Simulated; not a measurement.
**The substitutional impurity Si_Li in LiF (Fm-3m) at charge +2**

Wanted: the geometry of Si_Li at charge +2 in LiF (Fm-3m), and the states that it brings. We take a cell of 54 host atoms with 1 Li taken out and 1 Si put in.

Main program and level: unnamed code; plane-wave PAW DFT, PBEsol; relaxation and single points of a defect supercell at fixed charge in a uniform background.

## Step 1: Set-up

The cell holds 54 atoms: 26 Li, 27 F and 1 Si. Its edges and angles: a = 8.499 Å, b = 8.499 Å, c = 8.499 Å, α = 60.0°, β = 60.0°, γ = 60.0°. It derives from LiF (space group Fm-3m). Nearest the centre at fractional (0.667, 0.667, 0.333): Si51 at 0.00 Å, F28 at 2.00 Å, F34 at 2.00 Å, F32 at 2.00 Å, F44 at 2.00 Å, F46 at 2.00 Å, F50 at 2.00 Å, Li13 at 2.83 Å. The cell carries charge +2.

Screening for the image-charge correction: ε∞ = 2.09, ε0 = 9.46, from a response run on this crystal (DFPT, PBEsol) at that run's own cell.

The cell's shortest repeat is 8.5 Å.

The run is spin-polarised, with the moment locked to 1 μB.

## Step 2: Relaxation, PBEsol

Random displacements of about 0.05 Å break the site symmetry at the start, so that the relaxation can reach a distorted minimum if there is one. Forces are taken at one point at (¼, ¼, ¼). The cell holds 2 electrons fewer than the neutral one, with a uniform background that keeps it neutral on the whole. The electron count is odd, so at least one spin is unpaired; this run locks the moment at 1 μB.

qp2_M1.relax/input.yaml

```yaml
crystal:
  lattice:
    - [0.0, 6.00988155, 6.00988155]
    - [6.00988155, 0.0, 6.00988155]
    - [6.00988155, 6.00988155, 0.0]
  atoms:
    - { symbol: Li, position: [0.0, 0.0, 0.0] }
    - { symbol: F, position: [0.16666667, 0.16666667, 0.16666667] }
    - { symbol: Li, position: [0.0, 0.0, 0.33333333] }
    - { symbol: F, position: [0.16666667, 0.16666667, 0.5] }
    - { symbol: Li, position: [0.0, 0.0, 0.66666667] }
    - { symbol: F, position: [0.16666667, 0.16666667, 0.83333333] }
    - { symbol: Li, position: [0.0, 0.33333333, 0.0] }
    - { symbol: F, position: [0.16666667, 0.5, 0.16666667] }
    - { symbol: Li, position: [0.0, 0.33333333, 0.33333333] }
    - { symbol: F, position: [0.16666667, 0.5, 0.5] }
    - { symbol: Li, position: [0.0, 0.33333333, 0.66666667] }
    - { symbol: F, position: [0.16666667, 0.5, 0.83333333] }
    - { symbol: Li, position: [0.0, 0.66666667, 0.0] }
    - { symbol: F, position: [0.16666667, 0.83333333, 0.16666667] }
    - { symbol: Li, position: [0.0, 0.66666667, 0.33333333] }
    - { symbol: F, position: [0.16666667, 0.83333333, 0.5] }
    - { symbol: Li, position: [0.0, 0.66666667, 0.66666667] }
    - { symbol: F, position: [0.16666667, 0.83333333, 0.83333333] }
    - { symbol: Li, position: [0.33333333, 0.0, 0.0] }
    - { symbol: F, position: [0.5, 0.16666667, 0.16666667] }
    - { symbol: Li, position: [0.33333333, 0.0, 0.33333333] }
    - { symbol: F, position: [0.5, 0.16666667, 0.5] }
    - { symbol: Li, position: [0.33333333, 0.0, 0.66666667] }
    - { symbol: F, position: [0.5, 0.16666667, 0.83333333] }
    - { symbol: Li, position: [0.33333333, 0.33333333, 0.0] }
    - { symbol: F, position: [0.5, 0.5, 0.16666667] }
    - { symbol: Li, position: [0.33333333, 0.33333333, 0.33333333] }
    - { symbol: F, position: [0.5, 0.5, 0.5] }
    - { symbol: Li, position: [0.33333333, 0.33333333, 0.66666667] }
    - { symbol: F, position: [0.5, 0.5, 0.83333333] }
    - { symbol: Li, position: [0.33333333, 0.66666667, 0.0] }
    - { symbol: F, position: [0.5, 0.83333333, 0.16666667] }
    - { symbol: Li, position: [0.33333333, 0.66666667, 0.33333333] }
    - { symbol: F, position: [0.5, 0.83333333, 0.5] }
    - { symbol: Li, position: [0.33333333, 0.66666667, 0.66666667] }
    - { symbol: F, position: [0.5, 0.83333333, 0.83333333] }
    - { symbol: Li, position: [0.66666667, 0.0, 0.0] }
    - { symbol: F, position: [0.83333333, 0.16666667, 0.16666667] }
    - { symbol: Li, position: [0.66666667, 0.0, 0.33333333] }
    - { symbol: F, position: [0.83333333, 0.16666667, 0.5] }
    - { symbol: Li, position: [0.66666667, 0.0, 0.66666667] }
    - { symbol: F, position: [0.83333333, 0.16666667, 0.83333333] }
    - { symbol: Li, position: [0.66666667, 0.33333333, 0.0] }
    - { symbol: F, position: [0.83333333, 0.5, 0.16666667] }
    - { symbol: Li, position: [0.66666667, 0.33333333, 0.33333333] }
    - { symbol: F, position: [0.83333333, 0.5, 0.5] }
    - { symbol: Li, position: [0.66666667, 0.33333333, 0.66666667] }
    - { symbol: F, position: [0.83333333, 0.5, 0.83333333] }
    - { symbol: Li, position: [0.66666667, 0.66666667, 0.0] }
    - { symbol: F, position: [0.83333333, 0.83333333, 0.16666667] }
    - { symbol: Si, position: [0.66666667, 0.66666667, 0.33333333] }
    - { symbol: F, position: [0.83333333, 0.83333333, 0.5] }
    - { symbol: Li, position: [0.66666667, 0.66666667, 0.66666667] }
    - { symbol: F, position: [0.83333333, 0.83333333, 0.83333333] }
  host:
    repeats: [3, 3, 3]
    atoms:
      - { symbol: Li, position: [0.0, 0.0, 0.0] }
      - { symbol: F, position: [0.5, 0.5, 0.5] }
total_charge: 2
basis:
  ecutwfc: 420
  xc_grid: 2
hamiltonian:
  xc: pbesol
  pseudopotentials: { kind: paw, paw: { folder: soft_1 }, xc_functional: pbe }
kpoints:
  mp_grid: { grid: [1, 1, 1], shift: [0.25, 0.25, 0.25] }
magnetization:
  spin_polarized: true
  initial_magnetization: 1
  spin_locking: { lock_magnetization: hard }
scf:
  occupations: { method: fixed }
  max_iter: 100
output:
  forces: true
  charged_corrections:
    epsilon: 2.09
    static_epsilon: 9.46
    defect_position: [0.666667, 0.666667, 0.333333]
relax:
  f_tol: 0.02
  max_steps: 80
  random_displacement: { amplitude: 0.05, seed: 1626 }
checkpoint:
  write: "../qp2_M1.relax.run"
  compress: false
  write_wavefunctions: true
  write_every: 100000
```

On the command line:

```console
$ dft run input.yaml --threads 4 --pin off --max-ram 7536MiB --backend cpu --events-out ev --progress --plain --runs-dir out
```

Numbers of over 12 decimals in the logs are rounded to 6 here.

Output:

```text
[... repeated set-up lines and file paths are left out, and long positions are rounded to six places ...]
Engine: dft, x86_64-unknown-linux-gnu
Pseudopotentials: kind: paw
Pseudopotential: Li, paw, valence charge 3, recommended cutoff 420 eV (normal), soft_1/Li.paw
Pseudopotential: F, paw, valence charge 7, recommended cutoff 420 eV (normal), soft_1/F.paw
Pseudopotential: Si, paw, valence charge 4, recommended cutoff 420 eV (normal), soft_1/Si.paw
Functional definition: PBEsol
  exchange = pbesol_x
  correlation = pbesol_c
Crystal: 54 atoms, lattice volume = 434.138 Å³
Basis set: ecut = 420 eV, 8441 PW (Γ), exchange–correlation on 120×120×120 points (8 copies of the dense FFT grid, shifted against one another)
Bands: 189, of which v1, the nominal top of the filled ones, is band 135 counted from 1 (134 counted from 0)
Symmetry: 1 space group operations
k-points: 1
Non-local potential: Li, projectors of the file, l = 0: 3, l = 1: 2, l = 2: 1
Non-local potential: F, projectors of the file, l = 0: 2, l = 1: 2, l = 2: 1
Non-local potential: Si, projectors of the file, l = 0: 2, l = 1: 2, l = 2: 1
PAW form: soft (Blöchl's): semilocal exchange-correlation on the pseudo side does not see the compensation charge
PAW frozen core: F, regenerated for the run's functional, and the local potential with it (the file was generated under x = pbe(κ = 0.804, μ = 0.219515), c = pbe(β = 0.066725))
PAW frozen core: Si, regenerated for the run's functional, and the local potential with it (the file was generated under x = pbe(κ = 0.804, μ = 0.219515), c = pbe(β = 0.066725))
PAW one-centre angular grid: Li, 110 points (default); XC on 64 Gauss nodes
PAW one-centre angular grid: F, 110 points (default); XC on 64 Gauss nodes
PAW one-centre angular grid: Si, 110 points (default); XC on 64 Gauss nodes
Initial density: superposition of atomic densities (chi_scale 0.1, normalization cell, long waves kept (reshape's long-wave potential 0.03 eV rms))
Starting moments: Σ|m| = 1 μB on 54 of 54 sites
Initial wavefunctions: pseudopotential atomic-orbital guess
Functional: x = pbesol(κ = 0.804, μ = 0.123457), c = pbesol(β = 0.046)
SCF iter   1: F=—  HF=-27599.854396 eV  |F-HF|=—  |Δ(HF+E_count)|=         —  Δρ=3.54e-2 (↑2.86e-2 ↓3.54e-2)  dr2=1.57e1  dr2_m=1.54e-1  M=1.000 μB ∫|m|=1.014 μB  β_m=0.30  ethr=3.10e-3  ⟨swp⟩=5.0  Hψ=1150  notcnv=0  defer=92
preconditioner: auto → Resta (q_TF=auto, 2.519 Å⁻¹)  ε∞=3.2  [insulator: Δε(μ)=2.758 eV  Ē_g=15.225 eV  n_scr=112 (ndim 8)  ℏωp=22.8 eV  f_vac=0.000  ε∞_Penn≈3.2]
spin=Collinear: Resta preconditioning applied to the charge; magnetization (m = ρ↑ − ρ↓) channel mixes plain (no charge-response kernel on spin).
SCF iter   2: F=—  HF=-27599.661356 eV  |F-HF|=—  |Δ(HF+E_count)|=   1.93e-1  Δρ=2.57e-2 (↑2.12e-2 ↓2.57e-2)  dr2=8.44e0  dr2_m=9.55e-2  M=1.000 μB ∫|m|=1.018 μB  β_m=0.65  ethr=3.10e-3  ⟨swp⟩=2.0  Hψ=402  notcnv=0  defer=101
SCF iter   3: F=—  HF=-27599.845537 eV  |F-HF|=—  |Δ(HF+E_count)|=   1.84e-1  Δρ=6.95e-3 (↑6.51e-3 ↓6.95e-3)  dr2=6.37e-1  dr2_m=6.13e-4  M=1.000 μB ∫|m|=1.035 μB  β_m=0.59  ethr=3.10e-3  ⟨swp⟩=3.0  Hψ=571  notcnv=0  defer=102
SCF iter   4: F=—  HF=-27599.683284 eV  |F-HF|=—  |Δ(HF+E_count)|=   1.62e-1  Δρ=1.79e-3 (↑1.79e-3 ↓1.73e-3)  dr2=5.95e-2  dr2_m=3.98e-4  M=1.000 μB ∫|m|=1.038 μB  β_m=0.79  ethr=2.37e-4  ⟨swp⟩=2.0  Hψ=618  notcnv=0  defer=102
SCF iter   5: F=—  HF=-27599.686508 eV  |F-HF|=—  |Δ(HF+E_count)|=   3.22e-3  Δρ=6.74e-4 (↑6.74e-4 ↓6.31e-4)  dr2=4.93e-3  dr2_m=1.33e-5  M=1.000 μB ∫|m|=1.039 μB  β_m=0.86  ethr=2.21e-5  ⟨swp⟩=2.5  Hψ=502  notcnv=0  defer=105
SCF iter   6: F=—  HF=-27599.687285 eV  |F-HF|=—  |Δ(HF+E_count)|=   7.77e-4  Δρ=4.28e-4 (↑4.15e-4 ↓4.28e-4)  dr2=1.83e-3  dr2_m=9.38e-6  M=1.000 μB ∫|m|=1.038 μB  β_m=0.71  ethr=1.83e-6  ⟨swp⟩=2.0  Hψ=557  notcnv=0  defer=105
SCF iter   7: F=—  HF=-27599.686848 eV  |F-HF|=—  |Δ(HF+E_count)|=   4.37e-4  Δρ=9.69e-5 (↑9.69e-5 ↓8.43e-5)  dr2=8.69e-5  dr2_m=4.69e-6  M=1.000 μB ∫|m|=1.038 μB  β_m=0.85  ethr=6.82e-7  ⟨swp⟩=2.0  Hψ=498  notcnv=0  defer=105
SCF iter   8: F=-27599.686889 eV  HF=-27599.686894 eV  |F-HF|=5.30e-6  |Δ(HF+E_count)|=   4.56e-5  Δρ=3.16e-5 (↑3.16e-5 ↓3.14e-5)  dr2=9.78e-6  dr2_m=1.63e-8  M=1.000 μB ∫|m|=1.039 μB  ethr=3.72e-9  ⟨swp⟩=2.0  Hψ=1077  notcnv=0
SCF 1 converged in 8 iterations: F = -27599.686889 eV  dr2 = 9.78e-6
  greatest PAW one-centre occupation: 1.000 electrons in one spin orbital (limit 2), on the Li atom at site 26 (counted from 0), in its partial waves of l = 0
relax step   1: F+E_penalty+E_count = -27599.68688855 eV  Δ(F+E_penalty+E_count) = +0.000e0 eV  max|allowed force component| = 1.499e0 eV/Å  Δτ_max = 0.0000 Å  (8 SCF iters, dr2 threshold 1.00e-5 eV, accepted)
[... the SCF cycles and remarks between the steps are left out from here to the last step ...]
relax step   2: F+E_penalty+E_count = -27600.88091178 eV  Δ(F+E_penalty+E_count) = -1.194e0 eV  max|allowed force component| = 9.420e-1 eV/Å  Δτ_max = 0.0833 Å  (5 SCF iters, dr2 threshold 1.00e-4 eV, accepted)
relax step   3: F+E_penalty+E_count = -27601.43963963 eV  Δ(F+E_penalty+E_count) = -5.587e-1 eV  max|allowed force component| = 6.130e-1 eV/Å  Δτ_max = 0.1897 Å  (6 SCF iters, dr2 threshold 5.55e-5 eV, accepted)
relax step   4: F+E_penalty+E_count = -27601.47552556 eV  Δ(F+E_penalty+E_count) = -3.589e-2 eV  max|allowed force component| = 4.742e-1 eV/Å  Δτ_max = 0.0993 Å  (5 SCF iters, dr2 threshold 1.00e-4 eV, accepted)
relax step   5: F+E_penalty+E_count = -27601.52034293 eV  Δ(F+E_penalty+E_count) = -4.482e-2 eV  max|allowed force component| = 8.153e-1 eV/Å  Δτ_max = 0.2000 Å  (6 SCF iters, dr2 threshold 9.52e-5 eV, accepted)
relax step   6: F+E_penalty+E_count = -27601.53412663 eV  Δ(F+E_penalty+E_count) = -1.378e-2 eV  max|allowed force component| = 2.032e-1 eV/Å  Δτ_max = 0.1224 Å  (6 SCF iters, dr2 threshold 1.00e-4 eV, accepted)
relax step   7: F+E_penalty+E_count = -27601.54931040 eV  Δ(F+E_penalty+E_count) = -1.518e-2 eV  max|allowed force component| = 6.183e-1 eV/Å  Δτ_max = 0.2000 Å  (8 SCF iters, dr2 threshold 2.58e-6 eV, accepted)
relax step   8: F+E_penalty+E_count = -27601.57278917 eV  Δ(F+E_penalty+E_count) = -2.348e-2 eV  max|allowed force component| = 1.375e-1 eV/Å  Δτ_max = 0.0668 Å  (6 SCF iters, dr2 threshold 2.39e-5 eV, accepted)
relax step   9: F+E_penalty+E_count = -27601.59551893 eV  Δ(F+E_penalty+E_count) = -2.273e-2 eV  max|allowed force component| = 8.317e-2 eV/Å  Δτ_max = 0.1092 Å  (8 SCF iters, dr2 threshold 1.18e-6 eV, accepted)
relax step  10: F+E_penalty+E_count = -27601.59762370 eV  Δ(F+E_penalty+E_count) = -2.105e-3 eV  max|allowed force component| = 2.895e-2 eV/Å  Δτ_max = 0.0146 Å  (6 SCF iters, dr2 threshold 4.32e-7 eV, accepted)
SCF iter   1: F=—  HF=-27601.597127 eV  |F-HF|=—  |Δ(HF+E_count)|=         —  Δρ=1.76e-4 (↑1.50e-4 ↓1.76e-4)  dr2=1.67e-4  dr2_m=1.04e-5  M=1.000 μB ∫|m|=1.028 μB  β_m=0.30  ethr=6.06e-7  ⟨swp⟩=4.0  Hψ=707  notcnv=0  defer=105
SCF iter   2: F=—  HF=-27601.597159 eV  |F-HF|=—  |Δ(HF+E_count)|=   3.21e-5  Δρ=1.25e-4 (↑1.07e-4 ↓1.25e-4)  dr2=8.87e-5  dr2_m=5.36e-6  M=1.000 μB ∫|m|=1.028 μB  β_m=0.65  ethr=6.21e-8  ⟨swp⟩=1.0  Hψ=394  notcnv=0  defer=100
SCF iter   3: F=—  HF=-27601.597780 eV  |F-HF|=—  |Δ(HF+E_count)|=   6.21e-4  Δρ=1.11e-5 (↑1.10e-5 ↓1.11e-5)  dr2=1.23e-6  dr2_m=1.89e-8  M=1.000 μB ∫|m|=1.028 μB  β_m=0.64  ethr=3.30e-8  ⟨swp⟩=2.0  Hψ=504  notcnv=0  defer=100
SCF iter   4: F=—  HF=-27601.597780 eV  |F-HF|=—  |Δ(HF+E_count)|=   3.84e-8  Δρ=5.25e-6 (↑4.40e-6 ↓5.25e-6)  dr2=2.01e-7  dr2_m=1.04e-8  M=1.000 μB ∫|m|=1.028 μB  β_m=0.73  ethr=4.57e-10  ⟨swp⟩=2.0  Hψ=486  notcnv=0  defer=100
SCF iter   5: F=-27601.597780 eV  HF=-27601.597780 eV  |F-HF|=7.19e-9  |Δ(HF+E_count)|=   8.49e-8  Δρ=1.40e-6 (↑1.40e-6 ↓1.38e-6)  dr2=1.99e-8  dr2_m=6.16e-10  M=1.000 μB ∫|m|=1.028 μB  ethr=3.72e-11  ⟨swp⟩=3.0  Hψ=874  notcnv=0
SCF 11 converged in 5 iterations: F = -27601.597780 eV  dr2 = 1.99e-8
relax step  11: F+E_penalty+E_count = -27601.59777965 eV  Δ(F+E_penalty+E_count) = -1.559e-4 eV  max|allowed force component| = 4.214e-3 eV/Å  Δτ_max = 0.0039 Å  (5 SCF iters, accepted)
NSCF: frozen V_eff on 1 k-points
the band table was solved once a step of the walk had ended and its energy, with any forces and stress, was formed, with the checks that follow a solve (1841 applications of the Hamiltonian). They found nothing against the state; [...]
SCF converged after 5 iterations
Magnetization: 1.0000 μB (135.0000 up, 134.0000 down)
Absolute magnetization: 1.0294 μB (∫|ρ↑−ρ↓|, with the PAW one-centre terms)
Spin contamination: 0.0014 ħ² per cell (⟨S²⟩ above its minimum at these occupations)
Per-site moments (μB) at R_I (Å): [(0.000814305, 0.798340), (-0.000146496, 0.768278), (8.526388521358147e-5, 0.828054), [... 51 left out ...]
Free energy (F): -27601.597780 eV
Harris-Foulkes:  -27601.597780 eV  (|F-HF|=7.19e-9)
Internal energy: -27601.597780 eV  (E = F + TS)
E sigma→0 (E₀):  -27601.597780 eV
Fermi energy:    6.286366 (↑ 6.286366, ↓ 1.365880) eV
--- Per-component energies (eV) ---
  E_band       = -3022.561170
  E_kinetic    = 5835.476153
  E_local      = -17480.558782  (includes V_loc(G=0)·N_el)
  E_nonlocal   = 1876.971479
  E_hartree    = 6076.517262
  E_xc         = -2350.482390
  E_vxc        = -3011.974479  (∫ρ·V_xc dr)
  E_paw        = -6437.053342  (= ΣΔE_a)
  E_vpaw       = -2395.540542  (= ΣTr[D̂ρ^β])
  E_aug_tail   = 0.026100  (compensation charges beyond the density's cutoff)
  E_ewald      = -15123.671773
  E_core_change = 1.177513  (= ΣΔE_core)
  E_smearing   = -0.000000  (= −TS)
  E_closure    = -0.000000  (closes the sum)
  E_deformation_potential = 31.969018  (in the stress; not in F)
  Σ components = -27601.597780   (vs F -27601.597780, Δ=0.00e0)
--- Forces (eV/Å), atoms counted from 1 ---
  atom   1  Li     0.00199096     0.00009336    -0.00169527
  atom   2  F      0.00072592     0.00114014     0.00025258
  [... 25 atoms left out ...]
  atom  28  F      0.00242995     0.00318326    -0.00128751
  [... 3 atoms left out ...]
  atom  32  F      0.00105158    -0.00197152     0.00380853
  [... 1 atom left out ...]
  atom  34  F      0.00295673     0.00245538    -0.00030564
  atom  35  Li    -0.00231294    -0.00075123    -0.00023610
  [... 8 atoms left out ...]
  atom  44  F     -0.00111236    -0.00071633     0.00054919
  [... 1 atom left out ...]
  atom  46  F      0.00230587     0.00056134    -0.00080359
  atom  47  Li    -0.00077834     0.00048557    -0.00061296
  [... 2 atoms left out ...]
  atom  50  F     -0.00004299    -0.00190498     0.00045571
  atom  51  Si    -0.00275520    -0.00130512    -0.00064914
  [... 1 atom left out ...]
  atom  53  Li    -0.00183241    -0.00037965     0.00081744
  [... 1 atom left out ...]
  max |Σ_I F_I| component: 1.93e-5 eV/Å
--- Charged-cell corrections in eV (Makov–Payne, q = +2.000 e, ε = 9.460) ---
  F (periodic)     = -27601.597780  (uncorrected; the corrections below are reported, never added to it)
  E_corr1          = +1.161237  (monopole, q²α_M/2εL)
  F Makov-Payne    = -27600.436542  (F + E_corr1; no measured alignment; for a localised charge, not one spread in a band: unchecked)
  no potential alignment in this run, which stands beside a crystal: run the host's input off dft write-host-input, and read the two finished runs by dft place-levels (neither reads a slab, a wire or a sheet, whose cell leaves a vacuum)
--- Band table (eV) ---
  k-point 0 ↑: bands = ["-38.8450", "-38.8104", "-38.8079", "-38.7822", [... 181 left out ...] "18.4763", "18.4843", "18.5282", "18.6357"]
  k-point 0 ↓: bands = ["-38.8443", "-38.8097", "-38.8070", "-38.7815", [... 181 left out ...] "18.5331", "18.5676", "18.5763", "18.6823"]
--- Relaxed structure (11 steps of the walk, 11 accepted, 0 SCFs on fresh bases) ---
  F+E_penalty+E_count = -27601.59777965 eV   max|allowed force component| = 4.214e-3 eV/Å
  atoms:
    - { symbol: Li, position: [0.007694, 0.003101, -0.006776] }
    - { symbol: F, position: [0.174301, 0.158452, 0.162724] }
    [... 25 atoms left out ...]
    - { symbol: F, position: [0.505645, 0.523355, 0.495352] }
    [... 3 atoms left out ...]
    - { symbol: F, position: [0.505572, 0.827329, 0.191468] }
    [... 1 atom left out ...]
    - { symbol: F, position: [0.518236, 0.814607, 0.482643] }
    - { symbol: Li, position: [0.312553, 0.664735, 0.688361] }
    [... 8 atoms left out ...]
    - { symbol: F, position: [0.858230, 0.474701, 0.142858] }
    [... 1 atom left out ...]
    - { symbol: F, position: [0.809589, 0.523345, 0.494735] }
    - { symbol: Li, position: [0.666517, 0.317478, 0.683111] }
    [... 2 atoms left out ...]
    - { symbol: F, position: [0.809585, 0.826721, 0.191483] }
    - { symbol: Si, position: [0.661511, 0.671229, 0.339267] }
    [... 1 atom left out ...]
    - { symbol: Li, position: [0.668134, 0.664852, 0.688383] }
    [... 1 atom left out ...]
```

Elapsed: 87 s, on 4 threads of Intel Xeon Platinum 8375C at 2.90GHz (Ice Lake), shared host; peak memory 1.2 GiB; 4.4 min of CPU time.

Step by step:

| step | energy less that of the first step (eV) | largest force component (eV/Å) |
| --- | --- | --- |
| 1 | 0.0000 | 1.4994 |
| 2 | -1.1940 | 0.9420 |
| 3 | -1.7528 | 0.6130 |
| 4 | -1.7886 | 0.4742 |
| 5 | -1.8335 | 0.8153 |
| 6 | -1.8472 | 0.2032 |
| 7 | -1.8624 | 0.6183 |
| 8 | -1.8859 | 0.1375 |
| 9 | -1.9086 | 0.0832 |
| 10 | -1.9107 | 0.0290 |
| 11 | -1.9109 | 0.0042 |

The atoms that moved most (Å, from the sites as typed, ahead of the random displacement, the mean shift of all atoms taken out):

| atom | dx | dy | dz | length |
| --- | --- | --- | --- | --- |
| F44 | -0.286 | 0.001 | 0.001 | 0.286 |
| F32 | 0.122 | 0.177 | 0.000 | 0.215 |
| F50 | 0.118 | 0.001 | -0.179 | 0.215 |
| F28 | 0.121 | 0.001 | 0.177 | 0.215 |
| F46 | 0.118 | -0.180 | 0.001 | 0.215 |
| F34 | -0.208 | 0.000 | 0.000 | 0.208 |
| Li39 | 0.129 | 0.001 | 0.134 | 0.186 |
| Li53 | 0.129 | 0.134 | 0.001 | 0.186 |

The largest force component ends at 0.0042 eV/Å, within the tolerance of 0.02 eV/Å. The energy fell by 1.91 eV, counted from the randomly displaced start.

Neighbours of Si51 at the end:

| atom | distance (Å) |
| --- | --- |
| F34 | 1.723 |
| F46 | 1.825 |
| F50 | 1.825 |
| F28 | 1.826 |
| F32 | 1.826 |
| F44 | 2.362 |
| Li37 | 2.964 |
| Li33 | 2.965 |
| Li47 | 2.965 |
| Li15 | 2.966 |
| Li35 | 2.967 |
| Li21 | 2.968 |
| Li49 | 2.968 |
| Li45 | 2.968 |
| Li53 | 2.969 |
| Li39 | 2.969 |

(Continued in part 2 of 2.)

[Logs are printed without paths, hosts, clocks, repeated set-up lines and the standing remarks that a program may print on its own settings, such as how far it seeks lower states.]

[Hosts, paths, dates, database ids (printed as entryN), source tags and the programs' standing remarks are cut or masked in the printed files.]

[A defect's name tells the site on which it was built; relaxed atoms can leave that site.]

[For some hosts the program warned that the k-mesh of the response run may be too coarse for force constants and the static dielectric constant; such warnings are not shown here.]
